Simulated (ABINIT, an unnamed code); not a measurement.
# PbS (R3m): G0W0 with ABINIT, start to end, part 2 of 3

Aim: the G0W0 gap of PbS (R3m) on LDA, step by step.

ABINIT 10.8.3; LDA and many-body steps on it, plane waves. Known limits of the many-body steps: not at the basis limit; model gap, bands may invert with spin-orbit coupling; mesh may overstate the screening; no spin-orbit coupling; coarse k mesh.

So far. Step 2 (Ground state): The gap is direct, at (0.500, 0.000, 0.000).

## Step 3: Bands along the symmetry lines

Level of this step: DFT, LDA, plane waves, norm-conserving pseudopotentials (ABINIT).

The cheap functional maps the bands first; the places of the edges decide which points the dearer methods must see.

run.abi reads:

```
acell 3*1.0 Angstrom
rprim 
  2.112661705785 1.219745804520 3.451916251808
  -2.112661705785 1.219745804520 3.451916251808
  0.000000000000 -2.439491609106 3.451916251784
ntypat 2
znucl 82 16
natom 2
typat 1 2
xred 
  0.980565780000 0.980565780000 0.980565780000
  0.475035550000 0.475035550000 0.475035550000
pp_dirpath "pseudos"
pseudos "Pb.upf, S.upf"
ecut 32
iscf -2
irdden 1
kptopt 0
nkpt 59
kpt 
  0.00000000 0.00000000 0.00000000
  0.06250000 0.06250000 0.06250000
  0.12500000 0.12500000 0.12500000
  0.18750000 0.18750000 0.18750000
  0.25000000 0.25000000 0.25000000
  0.31250000 0.31250000 0.31250000
  0.37500000 0.37500000 0.37500000
  0.43750000 0.43750000 0.43750000
  0.50000000 0.50000000 0.50000000
  0.53126179 0.46873821 0.50000000
  0.56252358 0.43747642 0.50000000
  0.59378537 0.40621463 0.50000000
  0.62504716 0.37495284 0.50000000
  0.65630895 0.34369105 0.50000000
  0.68757074 0.31242926 0.50000000
  0.71883253 0.28116747 0.50000000
  0.75009432 0.24990568 0.50000000
  0.50000000 -0.24990568 0.24990568
  0.50000000 -0.21866747 0.21866747
  0.50000000 -0.18742926 0.18742926
  0.50000000 -0.15619105 0.15619105
  0.50000000 -0.12495284 0.12495284
  0.50000000 -0.09371463 0.09371463
  0.50000000 -0.06247642 0.06247642
  0.50000000 -0.03123821 0.03123821
  0.50000000 0.00000000 0.00000000
  0.43750000 0.00000000 0.00000000
  0.37500000 0.00000000 0.00000000
  0.31250000 0.00000000 0.00000000
  0.25000000 0.00000000 0.00000000
  0.18750000 0.00000000 0.00000000
  0.12500000 0.00000000 0.00000000
  0.06250000 0.00000000 0.00000000
  0.00000000 0.00000000 0.00000000
  0.04686911 -0.04686911 0.00000000
  0.09373821 -0.09373821 0.00000000
  0.14060732 -0.14060732 0.00000000
  0.18747642 -0.18747642 0.00000000
  0.23434552 -0.23434552 0.00000000
  0.28121463 -0.28121463 0.00000000
  0.32808373 -0.32808373 0.00000000
  0.37495284 -0.37495284 -0.00000000
  0.62504716 0.00000000 0.37495284
  0.60941627 0.00000000 0.39058373
  0.59378537 0.00000000 0.40621463
  0.57815448 0.00000000 0.42184552
  0.56252358 0.00000000 0.43747642
  0.54689268 0.00000000 0.45310732
  0.53126179 0.00000000 0.46873821
  0.51563090 0.00000000 0.48436910
  0.50000000 0.00000000 0.50000000
  0.43750000 0.00000000 0.43750000
  0.37500000 0.00000000 0.37500000
  0.31250000 0.00000000 0.31250000
  0.25000000 0.00000000 0.25000000
  0.18750000 0.00000000 0.18750000
  0.12500000 0.00000000 0.12500000
  0.06250000 0.00000000 0.06250000
  0.00000000 0.00000000 0.00000000
istwfk *1
nband 21
nbdbuf 2
tolwfr 1e-08
nstep 40
prtwf 0
prtvol 0
indata_prefix "in"
outdata_prefix "out"
tmpdata_prefix "tmp"
```

The run is started by

```console
$ OMP_NUM_THREADS=1 mpirun -n 4 abinit run.abi > log
```

Numbers of over 12 decimals in the logs are rounded to 6 here.

The program printed:

```text
.Version 10.8.3 of ABINIT. v10.8.2 released Aug 2026.

 Symmetries : space group R3 m (#160); Bravais hR (rhombohedral)
[... echo of the input left out ...]
== DATASET  1 ==================================================================
-   mpi_nproc: 4, omp_nthreads: 1 (-1 if OMP is not activated)

--- !DatasetInfo
iteration_state: {dtset: 1, }
dimensions: {natom: 2, nkpt: 59, mband: 21, nsppol: 1, nspinor: 1, nspden: 1, mpw: 3138, }
cutoff_energies: {ecut:  32.0, pawecutdg:  -1.0, }
electrons: {nelect:   2.80000000E+01, charge:   0.00000000E+00, occopt:   1.00000000E+00, tsmear:   1.00000000E-02, }

 Real(R)+Recip(G) space primitive vectors, cartesian coordinates (Bohr,Bohr^-1):
 R(1)=  3.9923520  2.3049855  6.5231763  G(1)=  0.1252395  0.0723070  0.0510999
 R(2)= -3.9923520  2.3049855  6.5231763  G(2)= -0.1252395  0.0723070  0.0510999
 R(3)=  0.0000000 -4.6099710  6.5231763  G(3)=  0.0000000 -0.1446141  0.0510999
 Unit cell volume ucvol=  3.6016988E+02 bohr^3
 Angles (23,13,12)=  5.99750259E+01  5.99750259E+01  5.99750259E+01 degrees

 getcut: wavevector=  0.0000  0.0000  0.0000  ngfft=  45  45  45
         ecut(hartree)=     32.000   => boxcut(ratio)=   2.16317

--- Pseudopotential description ------------------------------------------------
- Pb Generated using ONCVPSP code by D. R. Hamann
- 82.00000  22.00000  180309                  znucl, zion, pspdat
12 -1012 2 -1 1638                            pspcod,pspxc,lmax,lloc,mmax
     nproj     2     2     2
  pspatm : epsatm=   27.30978712
         --- l  ekb(1:nproj) -->
             0   16.851372    2.162897
             1    7.374276    1.238028
             2    3.349308    0.414357
 pspatm: atomic psp has been read  and splines computed

- S Generated using ONCVPSP code by D. R. Hamann
- 16.00000   6.00000  180309                  znucl, zion, pspdat
12 -1012 2 -1 1132                            pspcod,pspxc,lmax,lloc,mmax
     nproj     2     2     2
  pspatm : epsatm=    8.64647033
         --- l  ekb(1:nproj) -->
[...]
pspatm: atomic psp has been read  and splines computed

--------------------------------------------------------------------------------

================================================================================
 prteigrs : about to open file out_EIG
 Non-SCF case, kpt    1 (  0.00000  0.00000  0.00000), residuals and eigenvalues=
  6.14E-09  5.86E-09  5.00E-09  8.23E-09  4.10E-09  1.32E-09  3.16E-09  4.66E-09
  7.54E-09  2.03E-09  2.22E-09  3.24E-09  5.43E-09  2.57E-09  4.85E-09  3.63E-09
  4.22E-09  6.61E-09  9.36E-09  6.15E-09  2.69E-05
 -4.8972E+00 -2.7494E+00 -2.7494E+00 -2.7494E+00 -3.7509E-01 -3.7509E-01
 -3.7509E-01 -3.7478E-01 -3.7478E-01 -2.5324E-01  1.1717E-02  1.6330E-01
  1.6330E-01  1.6343E-01  4.2096E-01  4.2185E-01  4.2185E-01  4.8477E-01
[...]
Non-SCF case, kpt    2 (  0.06250  0.06250  0.06250), residuals and eigenvalues=
[...]
Non-SCF case, kpt    3 (  0.12500  0.12500  0.12500), residuals and eigenvalues=
[...]
9.31E-09  4.03E-09  2.67E-09  6.00E-09  8.32E-05
[...]
Non-SCF case, kpt   58 (  0.06250  0.00000  0.06250), residuals and eigenvalues=
[...]
Non-SCF case, kpt   59 (  0.00000  0.00000  0.00000), residuals and eigenvalues=
[...]
-3.7509E-01 -3.7478E-01 -3.7478E-01 -2.5324E-01  1.1717E-02  1.6330E-01
  1.6330E-01  1.6343E-01  4.2096E-01  4.2185E-01  4.2185E-01  4.8477E-01
[...]
--- !ResultsGS
iteration_state: {dtset: 1, }
comment   : Summary of ground state results
lattice_vectors:
- [  3.9923520,   2.3049855,   6.5231763, ]
- [ -3.9923520,   2.3049855,   6.5231763, ]
- [  0.0000000,  -4.6099710,   6.5231763, ]
lattice_lengths: [   7.98772,    7.98772,    7.98772, ]
lattice_angles: [ 59.975,  59.975,  59.975, ] # degrees, (23, 13, 12)
lattice_volume:   3.6016988E+02
convergence: {deltae:  0.000E+00, res2:  0.000E+00, residm:  9.999E-09, diffor:  0.000E+00, }
etotal    :  -2.20806422E+02
entropy   :   0.00000000E+00
fermie    :   2.36618402E-01
cartesian_stress_tensor: null
pressure_GPa: null
xred      :
- [  9.8057E-01,   9.8057E-01,   9.8057E-01, Pb]
- [  4.7504E-01,   4.7504E-01,   4.7504E-01,  S]
cartesian_forces: null
force_length_stats: {min: null, max: null, mean: null, }

 Integrated electronic density in atomic spheres:
 ------------------------------------------------
 Atom  Sphere_radius  Integrated_density
[...]
================================================================================

 ----iterations are completed or convergence reached----

 Mean square residual over all n,k,spin=   50.392E-10; max=  99.989E-10
 reduced coordinates (array xred) for    2 atoms
       0.980565780000      0.980565780000      0.980565780000
       0.475035550000      0.475035550000      0.475035550000

 cartesian coordinates (angstrom) at end:
    1     -0.000000    -6.472e-11    10.154493
    2      0.000000    -3.135e-11     4.919349
 length scales=  1.889726125908  1.889726125908  1.889726125908 bohr
              =  1.000000000000  1.000000000000  1.000000000000 angstroms
 prteigrs : about to open file out_EIG
 Eigenvalues (hartree) for nkpt=  59  k points:
 kpt#   1, nband= 21, wtk=  1.00000, kpt=  0.0000  0.0000  0.0000 (reduced coord)
[...]
kpt#   2, nband= 21, wtk=  1.00000, kpt=  0.0625  0.0625  0.0625 (reduced coord)
[...]
kpt#   3, nband= 21, wtk=  1.00000, kpt=  0.1250  0.1250  0.1250 (reduced coord)
[...]
kpt#  58, nband= 21, wtk=  1.00000, kpt=  0.0625  0.0000  0.0625 (reduced coord)
[...]
0.41754    0.47240    0.49653    0.49674    0.57042
 kpt#  59, nband= 21, wtk=  1.00000, kpt=  0.0000  0.0000  0.0000 (reduced coord)
  -4.89718   -2.74943   -2.74943   -2.74943   -0.37509   -0.37509   -0.37509   -0.37478
  -0.37478   -0.25324    0.01172    0.16330    0.16330    0.16343    0.42096    0.42185
   0.42185    0.48477    0.48477    0.48539    0.55084

== END DATASET(S) ==============================================================
================================================================================

 -outvars: echo values of variables after computation  --------
            nband          21
             nkpt          59
          spgroup         160
 [... the other variables as echoed above ...]

 Calculation completed.
```

This step gave:

```yaml
gap: 0.3282 eV
k_of_the_valence_top: 0.5, 0, 0
k_of_the_conduction_bottom: 0.5, 0, 0
least_direct_gap: 0.3282 eV
```

The gap is 0.328 eV, as in the run before at this level.

The electronic bands at the labelled points (eV, zero at the top of the highest filled band):

```tsv
point	band 11	band 12	band 13	band 14	band 15	band 16	band 17	band 18
Γ	-6.12	-2.00	-2.00	-1.99	5.02	5.04	5.04	6.75
halfway	-7.44	-1.84	-1.84	-1.11	2.28	3.16	3.16	6.79
T	-8.77	-1.61	-1.61	-0.04	0.37	1.94	1.94	8.50
halfway	-8.42	-3.28	-2.86	-0.90	1.51	3.35	3.95	7.92
H2	-7.94	-4.24	-4.23	-0.91	2.12	4.60	4.60	8.05
jump to H0	-7.94	-4.24	-4.23	-0.91	2.12	4.60	4.60	8.05
halfway	-8.43	-3.28	-2.85	-0.90	1.51	3.34	3.96	7.92
L	-8.78	-1.61	-1.61	0.00	0.33	1.94	1.94	8.51
halfway	-7.44	-1.84	-1.84	-1.11	2.28	3.16	3.16	6.79
Γ	-6.12	-2.00	-2.00	-1.99	5.02	5.04	5.04	6.75
halfway	-7.68	-2.92	-1.54	-0.53	1.41	2.46	4.09	7.50
S0	-7.97	-4.58	-2.76	-2.38	3.27	4.05	4.95	6.16
jump to S2	-7.97	-4.58	-2.76	-2.38	3.27	4.05	4.95	6.16
halfway	-7.49	-4.89	-3.13	-3.00	3.87	5.05	5.30	5.46
F	-7.25	-4.99	-3.26	-3.25	3.87	5.43	5.52	5.54
halfway	-7.23	-2.66	-2.65	-1.62	2.37	4.62	4.80	4.94
Γ	-6.12	-2.00	-2.00	-1.99	5.02	5.04	5.04	6.75
```

The electronic bands as a text plot (rows in eV, shown from -8.0 to 6.3 only; labels by their first letter):

```
    6.0 |                                          +          +
    5.4 |                                           ++++++   +
    4.8 |++             ++             ++++      ++++   + +++++++
    4.2 |  +         +++ ++++         +  ++++++++  +     ++    +
    3.6 |  ++       +++    + +       ++    +        +++++
    3.0 |   ++     ++       +++     ++     ++    +++      +   +
    2.4 |    +++  ++          ++  +++       +++++++        ++
    1.9 |     + +++   ++++++   +++ +            +            +
    1.3 |      +    ++      ++    +          +++
    0.7 |       ++++          ++ +
    0.1 |       ***            *+*
   -0.5 |     **   **        **   **         ***
   -1.1 |   **       ********       **      *   *            **
   -1.7 |***********          *********************        **  **
   -2.3 |          **        **          ****    ***         ***
   -2.9 |           **      **               **    ***  *****
   -3.5 |            **   ***                  *      **
   -4.1 |              ****                     ***      *
   -4.7 |                                          ******
   -5.3 |
   -5.9 |*                              *                       *
   -6.5 | **                          ** ***                  **
   -7.1 |   *                        *      *        **** ****
   -7.7 |    **         **         **        **    **    *
         Γ       T     H|H     L        Γ         S|S F         Γ
```

## Step 4: Empty states on the mesh, 4×4×4 mesh, 181 bands

The sums over transitions need many empty states on a uniform mesh; this step solves for them.

run.abi reads:

```
acell 3*1.0 Angstrom
rprim 
  2.112661705785 1.219745804520 3.451916251808
  -2.112661705785 1.219745804520 3.451916251808
  0.000000000000 -2.439491609106 3.451916251784
ntypat 2
znucl 82 16
natom 2
typat 1 2
xred 
  0.980565780000 0.980565780000 0.980565780000
  0.475035550000 0.475035550000 0.475035550000
pp_dirpath "pseudos"
pseudos "Pb.upf, S.upf"
ecut 32
ngkpt 4 4 4
nshiftk 1
shiftk 0 0 0
kptopt 1
chksymbreak 0
irdden 1
istwfk *1
nband 181
prtvol 0
optdriver 6
gwr_task "HDIAGO"
paral_kgb 0
occopt 1
indata_prefix "in"
outdata_prefix "out"
tmpdata_prefix "tmp"
```

The program printed:

```text
[banner, memory and clock lines left out]
.Version 10.8.3 of ABINIT. v10.8.2 released Aug 2026.

 Symmetries : space group R3 m (#160); Bravais hR (rhombohedral)
[... echo of the input left out ...]
== DATASET  1 ==================================================================
-   mpi_nproc: 4, omp_nthreads: 1 (-1 if OMP is not activated)

--- !DatasetInfo
iteration_state: {dtset: 1, }
dimensions: {natom: 2, nkpt: 13, mband: 181, nsppol: 1, nspinor: 1, nspden: 1, mpw: 3138, }
cutoff_energies: {ecut:  32.0, pawecutdg:  -1.0, }
electrons: {nelect:   2.80000000E+01, charge:   0.00000000E+00, occopt:   1.00000000E+00, tsmear:   1.00000000E-02, }

.Using double precision arithmetic; gwpc =  8

- Reading GS density from: in_DEN

--- Pseudopotential description ------------------------------------------------
- Pb Generated using ONCVPSP code by D. R. Hamann
- 82.00000  22.00000  180309                  znucl, zion, pspdat
12 -1012 2 -1 1638                            pspcod,pspxc,lmax,lloc,mmax
     nproj     2     2     2
  pspatm : epsatm=   27.30978712
         --- l  ekb(1:nproj) -->
             0   16.851372    2.162897
             1    7.374276    1.238028
             2    3.349308    0.414357
 pspatm: atomic psp has been read  and splines computed

- S Generated using ONCVPSP code by D. R. Hamann
- 16.00000   6.00000  180309                  znucl, zion, pspdat
12 -1012 2 -1 1132                            pspcod,pspxc,lmax,lloc,mmax
     nproj     2     2     2
  pspatm : epsatm=    8.64647033
         --- l  ekb(1:nproj) -->
             0    6.829465    0.577472
             1    3.264508    0.889325
             2   -2.858321   -0.603195
 pspatm: atomic psp has been read  and splines computed

   1.00677521E+03                                ecore*ucvol(ha*bohr**3)

 Total charge density [el/Bohr^3]
)     Maximum=    2.2540E+00  at reduced coord.    0.0222    0.9111    0.9333
)     Minimum=    2.8381E-03  at reduced coord.    0.2222    0.2222    0.2222
   Integrated=    2.8000E+01

 === KS gaps after direct diagonalization ===
 Direct band gap semiconductor
 Fundamental gap:     0.328 (eV)
   VBM:     6.439 (eV) at k: [ 5.0000E-01,  0.0000E+00,  0.0000E+00]
   CBM:     6.767 (eV) at k: [ 5.0000E-01,  0.0000E+00,  0.0000E+00]
 Direct gap:         0.328 (eV) at k: [ 5.0000E-01,  0.0000E+00,  0.0000E+00]

== END DATASET(S) ==============================================================

 -outvars: echo values of variables after computation  --------
           etotal      0.0000000000E+00
            nband         181
             nkpt          13
          spgroup         160
 [... the other variables as echoed above ...]

 Calculation completed.
```

This step gave:

* gap: 0.3282 eV
* k of the valence top: 0.5, 0, 0
* k of the conduction bottom: 0.5, 0, 0
* least direct gap: 0.3282 eV
* k points computed: 13
* lowest point of the top converged band, above the valence top: 108.0553 eV

On this mesh the gap is 0.328 eV.

## Step 5: Screening, 4×4×4 mesh, 173 bands, screening to 217.7 eV

The RPA dielectric matrix is built and inverted for each q.

This step: RPA screening on LDA, plane waves, norm-conserving pseudopotentials.

run.abi, as its differences from that of step 4:

```diff
@@ -20,10 +20,11 @@
 chksymbreak 0
-irdden 1
 istwfk *1
-nband 181
-prtvol 0
-optdriver 6
-gwr_task "HDIAGO"
-paral_kgb 0
 occopt 1
+irdwfk 1
+optdriver 3
+nband 173
+ecuteps 8
+inclvkb 2
+awtr 1
+symchi 1
 indata_prefix "in"
```

The program printed:

```text
.Version 10.8.3 of ABINIT. v10.8.2 released Aug 2026.

 Symmetries : space group R3 m (#160); Bravais hR (rhombohedral)
[... echo of the input left out ...]
== DATASET  1 ==================================================================
-   mpi_nproc: 4, omp_nthreads: 1 (-1 if OMP is not activated)

--- !DatasetInfo
iteration_state: {dtset: 1, }
dimensions: {natom: 2, nkpt: 13, mband: 173, nsppol: 1, nspinor: 1, nspden: 1, mpw: 3138, }
cutoff_energies: {ecut:  32.0, pawecutdg:  -1.0, }
electrons: {nelect:   2.80000000E+01, charge:   0.00000000E+00, occopt:   1.00000000E+00, tsmear:   1.00000000E-02, }

 SCREENING: Calculation of the susceptibility and dielectric matrices

 Based on a program developped by R.W. Godby, V. Olevano, G. Onida, and L. Reining.
 Incorporated in ABINIT by V. Olevano, G.-M. Rignanese, and M. Torrent.
.Using double precision arithmetic ; gwpc =  8

[... cell and pseudopotentials left out ...]
--------------------------------------------------------------------------------

 ==== K-mesh for the wavefunctions ====
 Number of points in the irreducible wedge :    13
[... list of points left out ...]
 Together with  6 symmetry operations and time-reversal symmetry
 yields    64 points in the full Brillouin Zone.

 ==== Q-mesh for the screening function ====
 Number of points in the irreducible wedge :    13
[... list of points left out ...]
 Together with  6 symmetry operations and time-reversal symmetry
 yields    64 points in the full Brillouin Zone.

 setmesh: FFT mesh size selected  =    32x   32x   32
          total number of points  =        32768

 vcoul_init : cutoff-mode = AUXILIARY_FUNCTION
 q-points for optical limit:   1
     1)      0.000010    0.000020    0.000030

- screening: taking advantage of time-reversal symmetry
- Maximum band index for partially occupied states nbvw = 14
- Remaining bands to be divided among processors   nbcw = 159
- Number of bands treated by each node ~39

 Number of electrons calculated from density =   28.0000; Expected =   28.0000
 average of density, n =  0.077741
 r_s =    1.4535
 omega_plasma =   26.8956 [eV]

 calculating chi0 at frequencies [eV] :
  1    0.000000E+00    0.000000E+00
  2    0.000000E+00    2.689558E+01

--------------------------------------------------------------------------------
  q-point number  1        q = ( 0.000000, 0.000000, 0.000000) [r.l.u.]
--------------------------------------------------------------------------------
[... chi0 elements left out ...]
 For q-point:  0.000010 0.000020 0.000030
  dielectric constant =  71.2805
  dielectric constant without local fields =  77.5919

  Average fulfillment of the sum rule on Im[epsilon] for q-point    1 :     81.56  [%]
[... wings left out ...]
  q-point number  2        q = ( 0.250000, 0.000000, 0.000000) [r.l.u.]
--------------------------------------------------------------------------------
[... chi0 elements left out ...]
  Average fulfillment of the sum rule on Im[epsilon] for q-point    2 :     89.88  [%]

 [... 11 further q-points ...]
```

This step gave:

| Property | Result |
| --- | --- |
| ε∞ with local fields, on this mesh, along the program's q direction | 71.28 |
| the same without local fields | 77.59 |
| plasma frequency | 26.90 eV |
| plane waves in the screening matrix | 387 |

Local fields lower ε∞ by 8 %. On a Γ-centred mesh this coarse the value itself is usually too large, while a short band sum pulls it down.

[end of part 2 of 3]

[Paths, hosts, dates, memory and timing lines, banners, echoed tables and standing remarks are left out of the program output.]

[Logs are printed without paths, hosts, clocks, repeated set-up lines and the standing remarks that a program may print on its own settings, such as how far it seeks lower states.]

[Runs of the session that timed out or met a known fault of the program may be left out.]

[Hosts, paths, dates, database ids (printed as entryN), source tags and the programs' standing remarks are cut or masked in the printed files.]

[G0W0 gaps are taken among the corrected bands and points alone; a level outside them can change the order at an edge.]

[Where the unnamed code stands beside ABINIT at settings called matched, ABINIT's density can come from a denser mesh and the files from another edition; pairs whose starting gaps differed by over 0.03 eV were left out, so agreement reads better than it is.]
